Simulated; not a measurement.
# ESR parameters of Ba3Mn2O8

Wanted: g, the zero-field splitting and the hyperfine couplings of Ba3Mn2O8. Measured values stand at the end.

Calculated with an electronic-structure code; DFT, PBEsol+U, plane-wave PAW, PAW set soft_2, collinear spin, scalar-relativistic.

Report form: the programs' logs are mostly left out.

### 1. The structure

The structure is trigonal, space group R-3m (No. 166). The conventional cell has a = 5.711 Å, b = 5.711 Å, c = 21.444 Å, α = 90.00°, β = 90.00°, γ = 120.00°. Nearest to Ba lie 10 O at 2.62 to 2.91 Å. Nearest to Ba lie 12 O at 2.76 to 3.30 Å. Nearest to Mn lie 4 O at 1.67 to 1.71 Å. Nearest to O lie 1 Mn at 1.67 Å and 4 Ba at 2.62 to 3.30 Å. O has 1 Mn at 1.71 Å and 4 Ba at 2.76 to 2.91 Å nearest. Farther neighbours and most contacts between anions are not listed.

The structure is an entry of the Crystallography Open Database.

The 2 Mn moments of the cell that is run start parallel. In a paramagnet exchange averages the ions' tensors into one line, which the cell's tensor stands for; it tells nothing where the spins pair up instead.

### 2. Ground state and spin-orbit pass

One collinear run gives the spin density, also at the nuclei; a second pass then couples the two spin channels by spin-orbit coupling for several directions of the moment, which gives orbital moments and direction energies. U = 4 eV on Mn is meant to offset the tendency of semilocal functionals to spread the spin.

Contents of input.yaml:

```yaml
crystal:
  lattice:
    - [2.855364, 1.648545174, 7.1479433333]
    - [-2.855364, 1.648545174, 7.1479433333]
    - [0.0, -3.2970903481, 7.1479433333]
  atoms:
    - { symbol: Ba, position: [0.79308, 0.79308, 0.79308] }
    - { symbol: Ba, position: [0.20692, 0.20692, 0.20692] }
    - { symbol: Ba, position: [0.0, 0.0, 0.0] }
    - { symbol: Mn, position: [0.59292, 0.59292, 0.59292], spin: 2.0 }
    - { symbol: Mn, position: [0.40708, 0.40708, 0.40708], spin: 2.0 }
    - { symbol: O, position: [0.67086, 0.67086, 0.67086] }
    - { symbol: O, position: [0.32914, 0.32914, 0.32914] }
    - { symbol: O, position: [0.27287, 0.75812, 0.27287] }
    - { symbol: O, position: [0.27287, 0.27287, 0.75812] }
    - { symbol: O, position: [0.75812, 0.27287, 0.27287] }
    - { symbol: O, position: [0.72713, 0.24188, 0.72713] }
    - { symbol: O, position: [0.24188, 0.72713, 0.72713] }
    - { symbol: O, position: [0.72713, 0.72713, 0.24188] }
magnetization:
  spin_polarized: true
kpoints:
  mp_grid: { grid: [3, 3, 3] }
scf:
  lower_state_search: "off"
  occupations: { method: fermi_dirac, width: 0.01 }
hamiltonian:
  xc: pbesol
  hubbard: [{ species: Mn, l: d, u_eff: 4 }]
output:
  efg:
    contact_densities: true
    quadrupole_moments_barn: { Ba: 0.236, Mn: 0.33, O: -0.02558 }
  forces: true
  eigenstates:
    nscf_kmesh: { grid: [3, 3, 3] }
    top_band: c78
    magnetocrystalline_anisotropy:
      directions: [[1, 0, 0], [0, 1, 0], [0, 0, 1], [1, 1, 0], [1, 0, 1], [0, 1, 1]]
# [... lines on directions and stored grids left out ...]
```

On the command line:

```
$ dft run input.yaml --threads 4 --pin off --max-ram 9216MiB --backend cpu --events-out ev --progress --plain --runs-dir out
```

It took 82 s on 4 threads of Arm Neoverse V2, shared host; peak memory 1 GiB; 5.2 min of CPU time.

The cell carries 4.00 μB, S = 1 on each ion. Mn (atom 5) has 4 O at 1.67 to 1.71 Å round it and 1.57 μB in its sphere.

The spin-orbit pass, by direction of the magnetisation (its table summed over the atoms):

```csv
direction,energy (meV),orbital moment (μB),on atom 5 (μB)
[1 0 0],0.0000,-0.0484,-0.0272
[0 1 0],0.0000,-0.0484,-0.0272
[0 0 1],0.1072,-0.0449,-0.0279
[1 1 0],0.0000,-0.0484,-0.0272
[1 0 1],0.0536,-0.0467,-0.0275
[0 1 1],0.0536,-0.0467,-0.0275
```

With g(n) = 2.0023 + L(n)/S, L and S summed over the cell's ions (S = 2), fitted to a symmetric tensor and averaged over the point group, the principal values are:

```csv
g,axis x,axis y,axis z
1.9781,0.00,1.00,0.00
1.9781,1.00,0.00,0.00
1.9799,0.00,0.00,1.00
```

One ion alone (atom 5, its own sphere) gives 1.975 (mean; the three values lie within 0.002). The cell's tensor adds the ligands' share.

The direction energies per ion, fitted to a tensor and divided by S(S − 1/2), give D = +0.864 cm⁻¹ (+25.9 GHz).

Isotropic hyperfine couplings from the spin density at the nuclei:

```csv
atom,nucleus,atoms with this value,A_iso (MHz)
4,⁵⁵Mn,2,-119.0
3,¹³⁷Ba,1,34.8
1,¹³⁷Ba,2,14.3
8,¹⁷O,6,-0.9
6,¹⁷O,2,0.2
```

The ion's own value rests on core polarisation and comes out too small in this program at this level.

### 3. Levels and settings side by side

No level is known beforehand to be right for these quantities, so the functional, U, numerical settings and the positions are varied. All functionals run on PAW datasets made for PBE.

Times are on 4 threads of Arm Neoverse V2, shared host.

```csv
run,mesh,time,moment (μB),g₁,g₂,g₃,D (MHz),A_iso ⁵⁵Mn (MHz),A_iso ¹³⁷Ba (MHz)
PBEsol+U Mn 4 eV,3×3×3,82 s,2.00,1.9781,1.9781,1.9799,25911,-119.0,34.8
PBEsol,3×3×3,80 s,2.00,1.9725,1.9725,1.9731,29256,-114.1,45.5
LDA,3×3×3,27 s,2.00,1.9685,1.9685,1.9687,33524,-108.1,48.1
PBEsol+U Mn 2 eV,3×3×3,80 s,2.00,1.9751,1.9751,1.9761,24851,-116.3,40.5
PBEsol+U Mn 6 eV,3×3×3,79 s,2.00,1.9807,1.9807,1.9835,34874,-122.9,27.2
r2SCAN,3×3×3,48 s,2.00,1.9832,1.9832,1.9844,14676,-82.7,34.7
"PBEsol+U Mn 4 eV, relaxed positions",3×3×3,76 s,2.00,1.9781,1.9781,1.9798,24659,-119.0,34.5
"PBEsol+U Mn 4 eV, coarser mesh",2×2×2,72 s,2.00,1.9776,1.9776,1.9792,28554,-116.7,29.9
"PBEsol+U Mn 4 eV, finer mesh",5×5×5,1.8 min,2.00,1.9779,1.9779,1.9797,25762,-118.9,34.9
"PBEsol+U Mn 4 eV, 50 % more empty bands",3×3×3,81 s,2.00,1.9779,1.9779,1.9796,26256,-119.0,34.8
"PBEsol+U Mn 4 eV, cutoff 750 eV",3×3×3,95 s,2.00,1.9781,1.9781,1.9799,25917,-119.0,34.8
"PBEsol+U Mn 4 eV, cutoff 350 eV",3×3×3,75 s,2.00,1.9781,1.9781,1.9799,25713,-119.1,34.7
"PBEsol+U Mn 4 eV, smearing 0.05 eV",3×3×3,78 s,2.00,1.9781,1.9781,1.9799,25911,-119.0,34.8
LDA+U Mn 4 eV,3×3×3,27 s,2.00,1.9750,1.9750,1.9767,27496,-113.4,37.4
HSE06,2×2×2,53 s,2.00,-,-,-,-,-128.1,27.8
```

### 4. A poor choice and what it does

One setting is now spoilt on purpose, to see whether the program objects and how far the results move.

Edit input.yaml of step 2 so:

```diff
@@ -25,3 +25,3 @@
   lower_state_search: "off"
-  occupations: { method: fermi_dirac, width: 0.01 }
+  occupations: { method: fermi_dirac, width: 0.4 }
 hamiltonian:
@@ -39,2 +39 @@
       directions: [[1, 0, 0], [0, 1, 0], [0, 0, 1], [1, 1, 0], [1, 0, 1], [0, 1, 1]]
-# [... lines on directions and stored grids left out ...]
```

Wall time 78 s (4 threads); peak memory 0.97 GiB.

The run ends with a warning (gradients without spin orbit), and it is unsound (the smearing spills electrons over the gap and shrinks the moment): g averages 1.9801 against 1.9787 and A_iso on Mn (atom 5) is -121.7 MHz against -119.0. The fix: use a width of about 0.01 eV.

### 5. Comparison with measurements

```csv
quantity,measured,calculated,run,agreement
mean of the principal g values,1.98 [1],1.979 (1.979 relaxed),PBEsol+U Mn 4 eV,106 % of the shift from 2.0023
```

[1] X-band ESR; “Singlet Ground State and Magnetization Plateaus in Ba3Mn2O8” (2001; arxiv:cond-mat/0102026). In a concentrated magnet the measured line also shifts with demagnetisation and short-range order, most at low temperature and high field.

### 6. Outcome

```
spin                : S = 1 on Mn (as for Mn⁵⁺ d²), 4 O at 1.67 to 1.71 Å
g                   : ⊥ 1.9781, ∥ 1.9799
D                   : +0.864 cm⁻¹ (+25.9 GHz)
A_iso on Mn, atom 4 : -119.0 MHz (⁵⁵Mn)
A_iso on Ba, atom 3 : 34.8 MHz (¹³⁷Ba), unsettled: 27.2 to 48.1 over the runs
A_iso on Ba, atom 1 : 14.3 MHz (¹³⁷Ba), unsettled: 5.4 to 25.9 over the runs
A_iso on O, atom 8  : -0.9 MHz (¹⁷O), unsettled: -5.7 to 0.3 over the runs
```

What this shows: As a paramagnet of local spins, Ba3Mn2O8 has S = 1 on each ion and g = ⊥ 1.9781, ∥ 1.9799, with D = +0.864 cm⁻¹ (+25.9 GHz) (PBEsol+U Mn 4 eV); the run puts the contact coupling on Mn at -119 MHz. Against experiment the mean of the principal g values is off by -0.001. The shift is negative: in a shell less than half full the orbital moment opposes the spin. D > 0: the spin prefers the plane across the main axis. The mean g shift is -0.030 at U = 0 eV, -0.027 at U = 2 eV, -0.024 at U = 4 eV and -0.021 at U = 6 eV. The changes tried in mesh, the number of bands, cutoff and smearing move g by 0.0006 at most. Over the levels the principal g values move by up to 0.0157. The hybrid run has a coarser mesh, so its couplings may mix the effects of exchange and sampling. Over the levels whose D holds up it spans +0.49 cm⁻¹ (+14.7 GHz) to +1.16 cm⁻¹ (+34.9 GHz). Relaxing the positions moves the mean g by -0.0001 and D from 25911 to 24659 MHz. Orbital moments are counted in the atomic spheres alone. The contact coupling of a d ion comes from core polarisation, which the runs underestimate, at times by more than half, by the functional and perhaps by the program's treatment of the core; the orbital part of the hyperfine coupling isn't included. Contact couplings are scalar-relativistic, without spin-orbit terms, which matters on the heavy nuclei. The parallel pattern is a device, not a claim about the crystal's order. In it the couplings also hold the fields sent by neighbouring ions, which cancel in part in other patterns, so they aren't those of a dilute ion. In a concentrated magnet the direction energies also hold anisotropic exchange, and the dipolar anisotropy, which can be as large as this, is left out, so the crystal's easy axis can differ.

Not shown: 4 runs that ended in an error and 1 run that was refused.

[Logs are printed without paths, hosts, clocks, repeated set-up lines and the standing remarks that a program may print on its own settings, such as how far it seeks lower states.]

[Hosts, paths, dates, database ids (printed as entryN), source tags and the programs' standing remarks are cut or masked in the printed files.]

[A later check with an all-electron program, on Mn²⁺ in one crystal, gave about the same coupling, so for Mn the shortfall against experiment is probably not the program's treatment of the core; other ions were not checked so.]
